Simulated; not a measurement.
## Angle-resolved view of monolayer T-MgBr2

Aim: the bands that angle-resolved photoemission would see on monolayer T-MgBr2, and the vacuum level.

Program: an electronic-structure code. Level of theory: DFT, PBEsol, plane-wave PAW, default files, scalar-relativistic, in the first sound run; inputs show where later runs differ. Results are calculated unless marked as measured.

### Step 1. Set-up

The cell holds 3 atoms: 2 Br and 1 Mg. Cell: a = 3.810 Å, b = 3.810 Å, c = 18.130 Å, α = 90.0°, β = 90.0°, γ = 120.0°. It derives from MgBr2. How the cell was made: sheets cut from a layered crystal; 1 sheet. Regions: L1, 1 atom (1 Br); L2, 1 atom (1 Mg); L3, 1 atom (1 Br). Vacuum lies along c.

### Step 2. Relaxing the atoms

Levels and vacuum steps follow bond lengths, so the atoms are relaxed first. A dispersion term is on.

input.yaml

```yaml
crystal:
  lattice:
    - [3.81, 0.0, 0.0]
    - [-1.905, 3.299556788, 0.0]
    - [0.0, 0.0, 18.13]
  atoms:
    - { symbol: Br, position: [0.333333333, 0.666666667, 0.586321015] }
    - { symbol: Mg, position: [0.0, 0.0, 0.5] }
    - { symbol: Br, position: [0.666666667, 0.333333333, 0.413678985] }
kpoints:
  mp_grid: { grid: [6, 6, 1] }
scf:
  occupations: { method: fermi_dirac, width: 0.02 }
  n_extra_bands: 8
hamiltonian:
  xc: pbesol
  pseudopotentials: { kind: paw }
  dispersion: d3bj
output:
  forces: true
  write_potential: true
  volumetric_format: []
relax:
  f_tol: 0.03
  max_steps: 45
```

On the command line:

```sh
$ dft run input.yaml --threads 4 --pin off --max-ram 10240MiB --backend cpu --events-out ev --progress --plain --runs-dir out
```

Numbers of over 12 decimals in the logs are rounded to 6 here.

Log:

```text
scf.n_extra_bands = 8 over 12 filled bands (N_el = 24.0): the run solves 20 bands
Engine: dft, aarch64-unknown-linux-gnu
Pseudopotentials: kind: paw
Pseudopotential: Br, paw, valence charge 7, recommended cutoff 420 eV (normal), Br.paw
Pseudopotential: Mg, paw, valence charge 10, recommended cutoff 420 eV (normal), Mg.paw
Functional definition: PBEsol
  exchange = pbesol_x
  correlation = pbesol_c
Crystal: 3 atoms, lattice volume = 227.918 Å³
Basis set: ecut = 420 eV, 4429 PW (Γ), exchange–correlation on 54×54×250 points (8 copies of the dense FFT grid, shifted against one another)
Bands: 20, of which v1, the nominal top of the filled ones, is band 12 counted from 1 (11 counted from 0)
Symmetry: 12 space group operations
Space group: P-3m1 (ITA 164), of the structure as read, at distance tolerance 6.1e-5 Å
k-points: 7 of 36
Non-local potential: Br, projectors of the file, l = 0: 2, l = 1: 2, l = 2: 2
Non-local potential: Mg, projectors of the file, l = 0: 3, l = 1: 2, l = 2: 1
PAW form: soft (Blöchl's): semilocal exchange-correlation on the pseudo side does not see the compensation charge
PAW frozen core: Br, regenerated for the run's functional, and the local potential with it (the file was generated under x = pbe(κ = 0.804, μ = 0.219515), c = pbe(β = 0.066725))
PAW frozen core: Mg, regenerated for the run's functional, and the local potential with it (the file was generated under x = pbe(κ = 0.804, μ = 0.219515), c = pbe(β = 0.066725))
PAW one-centre angular grid: Br, 110 points (default); XC on 64 Gauss nodes
PAW one-centre angular grid: Mg, 110 points (default); XC on 64 Gauss nodes
Initial density: superposition of atomic densities (neutral atoms: chi_scale 0, normalization atom), corrected by the library's trained network
Initial wavefunctions: pseudopotential atomic-orbital guess
Functional: x = pbesol(κ = 0.804, μ = 0.123457), c = pbesol(β = 0.046)
SCF iter   1: F=—  HF=-7389.935531 eV  |F-HF|=—  |Δ(HF+E_count)|=         —  Δρ=1.26e-3  dr2=4.31e-3  ethr=1.77e-3  ⟨swp⟩=10.1  Hψ=1015  notcnv=0  defer=1
preconditioner: auto → none  [insulator: Δε(μ)=4.625 eV  Ē_g=12.608 eV  σ=0.020 eV  W_gap=1.00  n_scr=10 (ndim 8)  ℏωp=9.8 eV  f_vac=0.630  D(μ)=0.00/eV (n_scr^D=0)  ε∞_Penn≈1.6]
SCF iter   2: F=—  HF=-7389.935236 eV  |F-HF|=—  |Δ(HF+E_count)|=   2.95e-4  Δρ=4.94e-4  dr2=4.36e-4  ethr=1.80e-5  ⟨swp⟩=3.1  Hψ=327  notcnv=0  defer=25
SCF iter   3: F=—  HF=-7389.935391 eV  |F-HF|=—  |Δ(HF+E_count)|=   1.55e-4  Δρ=1.61e-4  dr2=8.50e-5  ethr=1.82e-6  ⟨swp⟩=3.6  Hψ=239  notcnv=0  defer=25
iter 4 did not close the SCF: its close was put off for the readings that it lacked (scf_convergence_deferred on its scf_iter line)
SCF iter   4: F=-7389.935416 eV  HF=-7389.935419 eV  |F-HF|=2.88e-6  |Δ(HF+E_count)|=   2.77e-5  Δρ=6.67e-5  dr2=1.45e-5  ethr=3.54e-7  ⟨swp⟩=2.3  Hψ=197  notcnv=0  defer=25
iter 5 did not close the SCF: its close was put off for the readings that it lacked (scf_convergence_deferred on its scf_iter line)
SCF iter   5: F=-7389.935423 eV  HF=-7389.935422 eV  |F-HF|=4.25e-7  |Δ(HF+E_count)|=   3.70e-6  Δρ=1.53e-5  dr2=3.99e-7  ethr=6.05e-8  ⟨swp⟩=2.0  Hψ=170  notcnv=0  defer=25
SCF iter   6: F=-7389.935423 eV  HF=-7389.935423 eV  |F-HF|=2.57e-8  |Δ(HF+E_count)|=   4.48e-7  Δρ=3.34e-6  dr2=1.21e-8  ethr=1.66e-9  ⟨swp⟩=9.0  Hψ=888  notcnv=0
SCF 1 converged in 6 iterations: F = -7389.935423 eV  dr2 = 1.21e-8
  greatest PAW one-centre occupation: 1.000 electrons in one spin orbital (limit 2), on the Mg atom at site 1 (counted from 0), in its partial waves of l = 0
relax step   1: F+E_penalty+E_count = -7389.93542282 eV  Δ(F+E_penalty+E_count) = +0.000e0 eV  max|allowed force component| = 3.673e-1 eV/Å  Δτ_max = 0.0000 Å  (6 SCF iters, dr2 threshold 2.25e-5 eV, accepted)
Initial density: handed on by an earlier stage of this run
Initial wavefunctions: those handed on with the density
iter 1 solved again at ethr=1.28e-4 eV; its pass at ethr=3.10e-3 eV (dr2=3.08e-2 eV) is discarded
SCF iter   1: F=—  HF=-7389.949275 eV  |F-HF|=—  |Δ(HF+E_count)|=         —  Δρ=2.45e-3  dr2=3.53e-2  ethr=1.28e-4  ⟨swp⟩=1.6  Hψ=696  notcnv=0  defer=23
preconditioner: auto → none  [insulator: Δε(μ)=4.982 eV  Ē_g=12.856 eV  σ=0.020 eV  W_gap=1.00  n_scr=10 (ndim 8)  ℏωp=9.8 eV  f_vac=0.644  D(μ)=0.00/eV (n_scr^D=0)  ε∞_Penn≈1.6]
SCF iter   2: F=—  HF=-7389.941037 eV  |F-HF|=—  |Δ(HF+E_count)|=   8.24e-3  Δρ=1.13e-3  dr2=7.48e-3  ethr=1.28e-4  ⟨swp⟩=3.0  Hψ=219  notcnv=0  defer=23
SCF iter   3: F=—  HF=-7389.938972 eV  |F-HF|=—  |Δ(HF+E_count)|=   2.07e-3  Δρ=5.52e-4  dr2=6.60e-4  ethr=3.12e-5  ⟨swp⟩=2.1  Hψ=206  notcnv=0  defer=23
SCF iter   4: F=—  HF=-7389.938821 eV  |F-HF|=—  |Δ(HF+E_count)|=   1.51e-4  Δρ=1.06e-4  dr2=1.71e-5  ethr=2.75e-6  ⟨swp⟩=2.6  Hψ=175  notcnv=0  defer=23
SCF iter   5: F=-7389.938822 eV  HF=-7389.938822 eV  |F-HF|=1.03e-8  |Δ(HF+E_count)|=   1.79e-6  Δρ=1.26e-5  dr2=2.56e-7  ethr=3.51e-8  ⟨swp⟩=12.4  Hψ=986  notcnv=0
SCF 2 converged in 5 iterations: F = -7389.938822 eV  dr2 = 2.56e-7
relax step   2: F+E_penalty+E_count = -7389.93882245 eV  Δ(F+E_penalty+E_count) = -3.400e-3 eV  max|allowed force component| = 3.630e-1 eV/Å  Δτ_max = 0.1219 Å  (5 SCF iters, dr2 threshold 8.43e-6 eV, accepted)
SCF iter   1: F=—  HF=-7389.961420 eV  |F-HF|=—  |Δ(HF+E_count)|=         —  Δρ=1.10e-3  dr2=6.91e-3  ethr=3.12e-4  ⟨swp⟩=4.9  Hψ=409  notcnv=0  defer=25
preconditioner: auto → none  [insulator: Δε(μ)=4.863 eV  Ē_g=12.737 eV  σ=0.020 eV  W_gap=1.00  n_scr=10 (ndim 8)  ℏωp=9.8 eV  f_vac=0.636  D(μ)=0.00/eV (n_scr^D=0)  ε∞_Penn≈1.6]
SCF iter   2: F=—  HF=-7389.959918 eV  |F-HF|=—  |Δ(HF+E_count)|=   1.50e-3  Δρ=5.27e-4  dr2=1.72e-3  ethr=2.88e-5  ⟨swp⟩=3.0  Hψ=271  notcnv=0  defer=25
SCF iter   3: F=—  HF=-7389.959458 eV  |F-HF|=—  |Δ(HF+E_count)|=   4.60e-4  Δρ=2.67e-4  dr2=1.57e-4  ethr=7.15e-6  ⟨swp⟩=2.3  Hψ=183  notcnv=0  defer=25
SCF iter   4: F=-7389.959423 eV  HF=-7389.959423 eV  |F-HF|=3.01e-8  |Δ(HF+E_count)|=   3.52e-5  Δρ=5.30e-5  dr2=4.16e-6  ethr=3.43e-8  ⟨swp⟩=11.6  Hψ=1063  notcnv=0
SCF 3 converged in 4 iterations: F = -7389.959423 eV  dr2 = 4.16e-6
relax step   3: F+E_penalty+E_count = -7389.95942299 eV  Δ(F+E_penalty+E_count) = -2.060e-2 eV  max|allowed force component| = 9.069e-3 eV/Å  Δτ_max = 0.0562 Å  (4 SCF iters, dr2 threshold 8.24e-6 eV, accepted)
iter 1 solved again at ethr=1.73e-8 eV; its pass at ethr=3.10e-3 eV (dr2=4.16e-6 eV) is discarded
SCF iter   1: F=—  HF=-7389.959416 eV  |F-HF|=—  |Δ(HF+E_count)|=         —  Δρ=5.30e-5  dr2=4.16e-6  ethr=1.73e-8  ⟨swp⟩=1.0  Hψ=453  notcnv=0  defer=25
preconditioner: auto → none  [insulator: Δε(μ)=4.848 eV  Ē_g=12.741 eV  σ=0.020 eV  W_gap=1.00  n_scr=10 (ndim 8)  ℏωp=9.8 eV  f_vac=0.637  D(μ)=0.00/eV (n_scr^D=0)  ε∞_Penn≈1.6]
SCF iter   2: F=—  HF=-7389.959423 eV  |F-HF|=—  |Δ(HF+E_count)|=   7.02e-6  Δρ=2.60e-5  dr2=9.57e-7  ethr=1.73e-8  ⟨swp⟩=1.0  Hψ=115  notcnv=0  defer=25
SCF iter   3: F=-7389.959423 eV  HF=-7389.959423 eV  |F-HF|=1.97e-9  |Δ(HF+E_count)|=   1.21e-7  Δρ=1.52e-6  dr2=4.68e-9  ethr=4.17e-10  ⟨swp⟩=8.4  Hψ=864  notcnv=0
SCF 4 converged in 3 iterations: F = -7389.959423 eV  dr2 = 4.68e-9
relax step   4: F+E_penalty+E_count = -7389.95942317 eV  Δ(F+E_penalty+E_count) = -1.780e-7 eV  max|allowed force component| = 8.878e-3 eV/Å  Δτ_max = 0.0000 Å  (3 SCF iters, accepted)
NSCF: frozen V_eff on 7 k-points
the band table was solved once a step of the walk had ended and its energy, with any forces and stress, was formed, with the checks that follow a solve (1182 applications of the Hamiltonian). They found nothing against the state; the energy, forces and stress were not computed again (output.eigenvalues in the input reference)
SCF converged after 3 iterations
Free energy (F): -7389.959423 eV
Harris-Foulkes:  -7389.959423 eV  (|F-HF|=1.97e-9)
Internal energy: -7389.959423 eV  (E = F + TS)
E sigma→0 (E₀):  -7389.959423 eV
Fermi energy:    -1.477463 eV
--- Per-component energies (eV) ---
  E_band       = -555.147711
  E_kinetic    = 344.306834
  E_local      = -9293.242748  (includes V_loc(G=0)·N_el)
  E_nonlocal   = 237.394821
  E_hartree    = 4226.714336
  E_xc         = -552.777354
  E_vxc        = -246.178490  (∫ρ·V_xc dr)
  E_paw        = -4687.318098  (= ΣΔE_a)
  E_vpaw       = -50.858253  (= ΣTr[D̂ρ^β])
  E_aug_tail   = -0.000006  (compensation charges beyond the density's cutoff)
  E_ewald      = 2335.171407
  E_disp       = -0.452018  (pairwise vdW)
  E_core_change = 0.243403  (= ΣΔE_core)
  E_smearing   = -0.000000  (= −TS)
  E_closure    = -0.000000  (closes the sum)
  Σ components = -7389.959423   (vs F -7389.959423, Δ=0.00e0)
--- Forces (eV/Å), atoms counted from 1 ---
  atom   1  Br     0.00000000     0.00000000     0.00887784
  atom   2  Mg    -0.00000000    -0.00000000     0.00000000
  atom   3  Br     0.00000000    -0.00000000    -0.00887784
  max |Σ_I F_I| component: 3.70e-17 eV/Å
--- Band table (eV; the first three rows and the last of 7) ---
  k-point 0: bands = [... 8 lower, -4.2451, -4.2451, -3.9084, -3.9084, 0.9391, 2.0471, 3.2432, 3.2577, ... 4 higher]
  k-point 1: bands = [... 8 lower, -4.6610, -4.4902, -4.2828, -4.0036, 1.8344, 2.8690, 3.4619, 3.5697, ... 4 higher]
  k-point 2: bands = [... 8 lower, -5.3071, -4.8764, -4.3624, -4.2327, 1.9636, 2.8236, 3.6667, 4.4286, ... 4 higher]
  k-point 6: bands = [... 8 lower, -6.3517, -5.7103, -4.5787, -4.5787, 2.5309, 4.2028, 4.2028, 5.6335, ... 4 higher]
--- Relaxed structure (4 steps of the walk, 4 accepted, 0 SCFs on fresh bases) ---
  F+E_penalty+E_count = -7389.95942317 eV   max|allowed force component| = 8.878e-3 eV/Å
  atoms:
    - { symbol: Br, position: [0.333333, 0.666667, 0.582695] }
    - { symbol: Mg, position: [0, 0, 0.5] }
    - { symbol: Br, position: [0.666667, 0.333333, 0.417305] }
```

It took 2 s on 4 threads of Arm Neoverse V1, shared host; peak memory 0.43 GiB; 6.9 s of CPU time.

Step by step:

| step | energy less that of the first step (eV) | largest force component (eV/Å) |
| --- | --- | --- |
| 1 | 0.0000 | 0.3673 |
| 2 | -0.0034 | 0.3630 |
| 3 | -0.0240 | 0.0091 |
| 4 | -0.0240 | 0.0089 |

The run keeps the 12 symmetry operations that it works with, so distortions that break them were not tested.

The atoms that moved most (Å):

| atom | dx | dy | dz | length |
| --- | --- | --- | --- | --- |
| Br1 | 0.000 | 0.000 | -0.066 | 0.066 |
| Br3 | 0.000 | 0.000 | 0.066 | 0.066 |

The relaxed structure:

```cif
data_structure
_symmetry_space_group_name_H-M 'P 1'
_symmetry_Int_Tables_number 1
_cell_length_a 3.8100
_cell_length_b 3.8100
_cell_length_c 18.1300
_cell_angle_alpha 90.000
_cell_angle_beta 90.000
_cell_angle_gamma 120.000
_cell_volume 227.92
loop_
_atom_site_label
_atom_site_type_symbol
_atom_site_fract_x
_atom_site_fract_y
_atom_site_fract_z
_atom_site_occupancy
Br1 Br 0.33333 0.66667 0.58270 1
Mg2 Mg 0.00000 0.00000 0.50000 1
Br3 Br 0.66667 0.33333 0.41730 1
```

This step gave:

```
free energy                                                         : -7389.9594 eV
Fermi energy                                                        : -1.477 eV
symmetry operations                                                 : 12
gap on the k-mesh                                                   : 4.848 eV
ionisation potential, upper face                                    : 7.344 eV
upper vacuum level less the lowest empty level (Kohn–Sham affinity) : 2.497 eV
ionisation potential, lower face                                    : 7.344 eV
```

The relaxation ends 8.0 meV an atom lower, with a largest force component of 0.0089 eV/Å.

### Step 3. Bands by layer

The main run: bands along the zone's path, the projected DOS and the planar potential.

input.yaml

```yaml
crystal:
  lattice:
    - [3.8099999998, 0.0, 0.0]
    - [-1.9049999999, 3.2995567882, 0.0]
    - [0.0, 0.0, 18.13]
  atoms:
    - { symbol: Br, position: [0.3333333333, 0.6666666667, 0.5826953812] }
    - { symbol: Mg, position: [0.0, 0.0, 0.5] }
    - { symbol: Br, position: [0.6666666667, 0.3333333333, 0.4173046188] }
kpoints:
  mp_grid: { grid: [12, 12, 1] }
scf:
  occupations: { method: fermi_dirac, width: 0.02 }
  n_extra_bands: 8
hamiltonian:
  xc: pbesol
  pseudopotentials: { kind: paw }
output:
  forces: true
  write_potential: true
  volumetric_format: []
  efg: { contact_densities: true }
  dos:
    projected: true
    de: 0.05
    e_range: [-30, 12]
    method: { smearing: { sigma: 0.12, scheme: gaussian } }
  eigenstates:
    kpoints:
      - [0.33333333, 0.33333333, 0.0]
      - [0.31666667, 0.31666667, 0.0]
      - [0.3, 0.3, 0.0]
      - [0.28333333, 0.28333333, 0.0]
      - [0.26666667, 0.26666667, 0.0]
      - [0.25, 0.25, 0.0]
      # [... 40 more points ...]
      - [0.36666667, 0.26666667, 0.0]
      - [0.35, 0.3, 0.0]
    e_range: [-8.0, 6.0]
    unfold:
      supercell_matrix: [[1, 0, 0], [0, 1, 0], [0, 0, 1]]
      layers:
        axis: 3
        edges: [0.196676, 0.437978, 0.466906, 0.533094, 0.562022, 0.803324]
```

Log:

```text
[...]
Crystal: 3 atoms, lattice volume = 227.918 Å³
Basis set: ecut = 420 eV, 4429 PW (Γ), exchange–correlation on 54×54×250 points (8 copies of the dense FFT grid, shifted against one another)
Bands: 20, of which v1, the nominal top of the filled ones, is band 12 counted from 1 (11 counted from 0)
Symmetry: 12 space group operations
[...]
k-points: 19 of 144
[...]
SCF iter   1: F=—  HF=-7389.508110 eV  |F-HF|=—  |Δ(HF+E_count)|=         —  Δρ=1.22e-3  dr2=3.55e-3  ethr=1.77e-3  ⟨swp⟩=10.5  Hψ=2793  notcnv=0  defer=2
[...]
SCF iter   7: F=-7389.507931 eV  HF=-7389.507931 eV  |F-HF|=2.83e-9  |Δ(HF+E_count)|=   7.46e-9  Δρ=1.30e-6  dr2=6.39e-9  ethr=4.17e-10  ⟨swp⟩=17.8  Hψ=3171  notcnv=0
SCF 1 converged in 7 iterations: F = -7389.507931 eV  dr2 = 6.39e-9
[...]
NSCF: frozen V_eff on 48 k-points
WARN: The output density's exchange-correlation potential varies sharply where the density is thin. Do not read a vacuum level from v_tot or v_xc, or from such a field of the output density. On a cell that repeats whose density bears no net charge and no dipole along the vacuum's axis use v_es (v_loc + v_h of the components); under efield.dipole_correction with no amplitude use v_es + v_field, which holds any externa [...]
SCF converged after 7 iterations
Free energy (F): -7389.507931 eV
[...]
Internal energy: -7389.507931 eV  (E = F + TS)
E sigma→0 (E₀):  -7389.507931 eV
Fermi energy:    -1.470960 eV
[...]
--- Forces (eV/Å), atoms counted from 1 ---
  atom   1  Br    -0.00000000     0.00000000     0.04236969
  atom   2  Mg    -0.00000000     0.00000000     0.00000000
  atom   3  Br    -0.00000000    -0.00000000    -0.04236969
  max |Σ_I F_I| component: 1.85e-17 eV/Å
--- PAW observables at the nuclei: V_zz in 10²¹ V/m², potentials from the cell's mean, atoms counted from 1 ---
  atom   1  Br V_zz =    -3.434977   η = 0.0000   by run symmetry: allowed
            electrostatic potential = -4898.487340 V   contact ρ = 292711.319607 e/Å³
  atom   2  Mg V_zz =    +0.100903   η = 0.0000   by run symmetry: allowed
            electrostatic potential = -1091.264859 V   contact ρ = 7762.061006 e/Å³
  atom   3  Br V_zz =    -3.434977   η = 0.0000   by run symmetry: allowed
            electrostatic potential = -4898.487340 V   contact ρ = 292711.319607 e/Å³
--- Band table (eV; the first three rows and the last of 19) ---
  k-point 0: bands = [... 8 lower, -4.2456, -4.2456, -3.9088, -3.9088, 0.9388, 2.0468, 3.2424, 3.2577, ... 4 higher]
  k-point 1: bands = [... 8 lower, -4.3173, -4.2910, -4.1358, -3.9307, 1.2248, 2.3428, 3.3202, 3.3259, ... 4 higher]
  k-point 2: bands = [... 8 lower, -4.6614, -4.4906, -4.2832, -4.0041, 1.8341, 2.8688, 3.4617, 3.5693, ... 4 higher]
  k-point 18: bands = [... 8 lower, -6.3521, -5.7107, -4.5791, -4.5791, 2.5306, 4.2025, 4.2025, 5.6332, ... 4 higher]
```

Wall time 4.2 s (4 threads); peak memory 0.52 GiB; 15 s of CPU time.

This step gave:

- free energy: -7389.5079 eV
- Fermi energy: -1.471 eV
- zero of energy: valence-band maximum
- share of occupied states in no projected shell: 0.0116 of the occupied states in the window
- ionisation potential, upper face: 7.345 eV
- ionisation potential, lower face: 7.345 eV

A(k,E), total over k along the path and E. Zero: valence-band maximum.

Ten even steps from '_' (0.02 eV⁻¹) to '@' (4.38 eV⁻¹), each cell a mean:
```
________....--==++====++++++====--::::::::::----==--..______
::::::::::::--::..::::......::::::::--::::::::::..__..::::::
______________..::....::::::....::::::::::....__..::::..____
__________________..::......::::__________..::::::__________
______________________::::::________________________________
____________________________________________________________
____________________________________________________________
____________________________________________________________
____________________________________________________________
____________________________________________________________
____________________________________________________________
____________________________________________________________
____________....::--==++**++==--::::....____________________
==--------==**##%%%%@@@@@@@@@@@@##******++++++++++++==--====
::----==++++----==++--......--====++======++++**++==------::
::------------==--..____________::--::::::::::::::====----::
======--------..__________________..--::..__________..--====
++====--------::::::::::::::::::::::----------::::------==++
..::::::....__________......__________..::------------::::..
____________________________________________________________
____________________________________________________________
____________________________________________________________
```
Columns: k along the path (Å⁻¹) from 0 to 2.60; rows upwards: E (eV) from -5.26 to 7.28.

(Part 1 of 3 ends here.)

[Logs are printed without paths, hosts, clocks, repeated set-up lines and the standing remarks that a program may print on its own settings, such as how far it seeks lower states.]

[Hosts, paths, dates, database ids (printed as entryN), source tags and the programs' standing remarks are cut or masked in the printed files.]

[Maps of the electrostatic potential energy from the program leave out the sawtooth potential of an applied field or a dipole correction, so their vacuum need not be flat; work functions include it.]
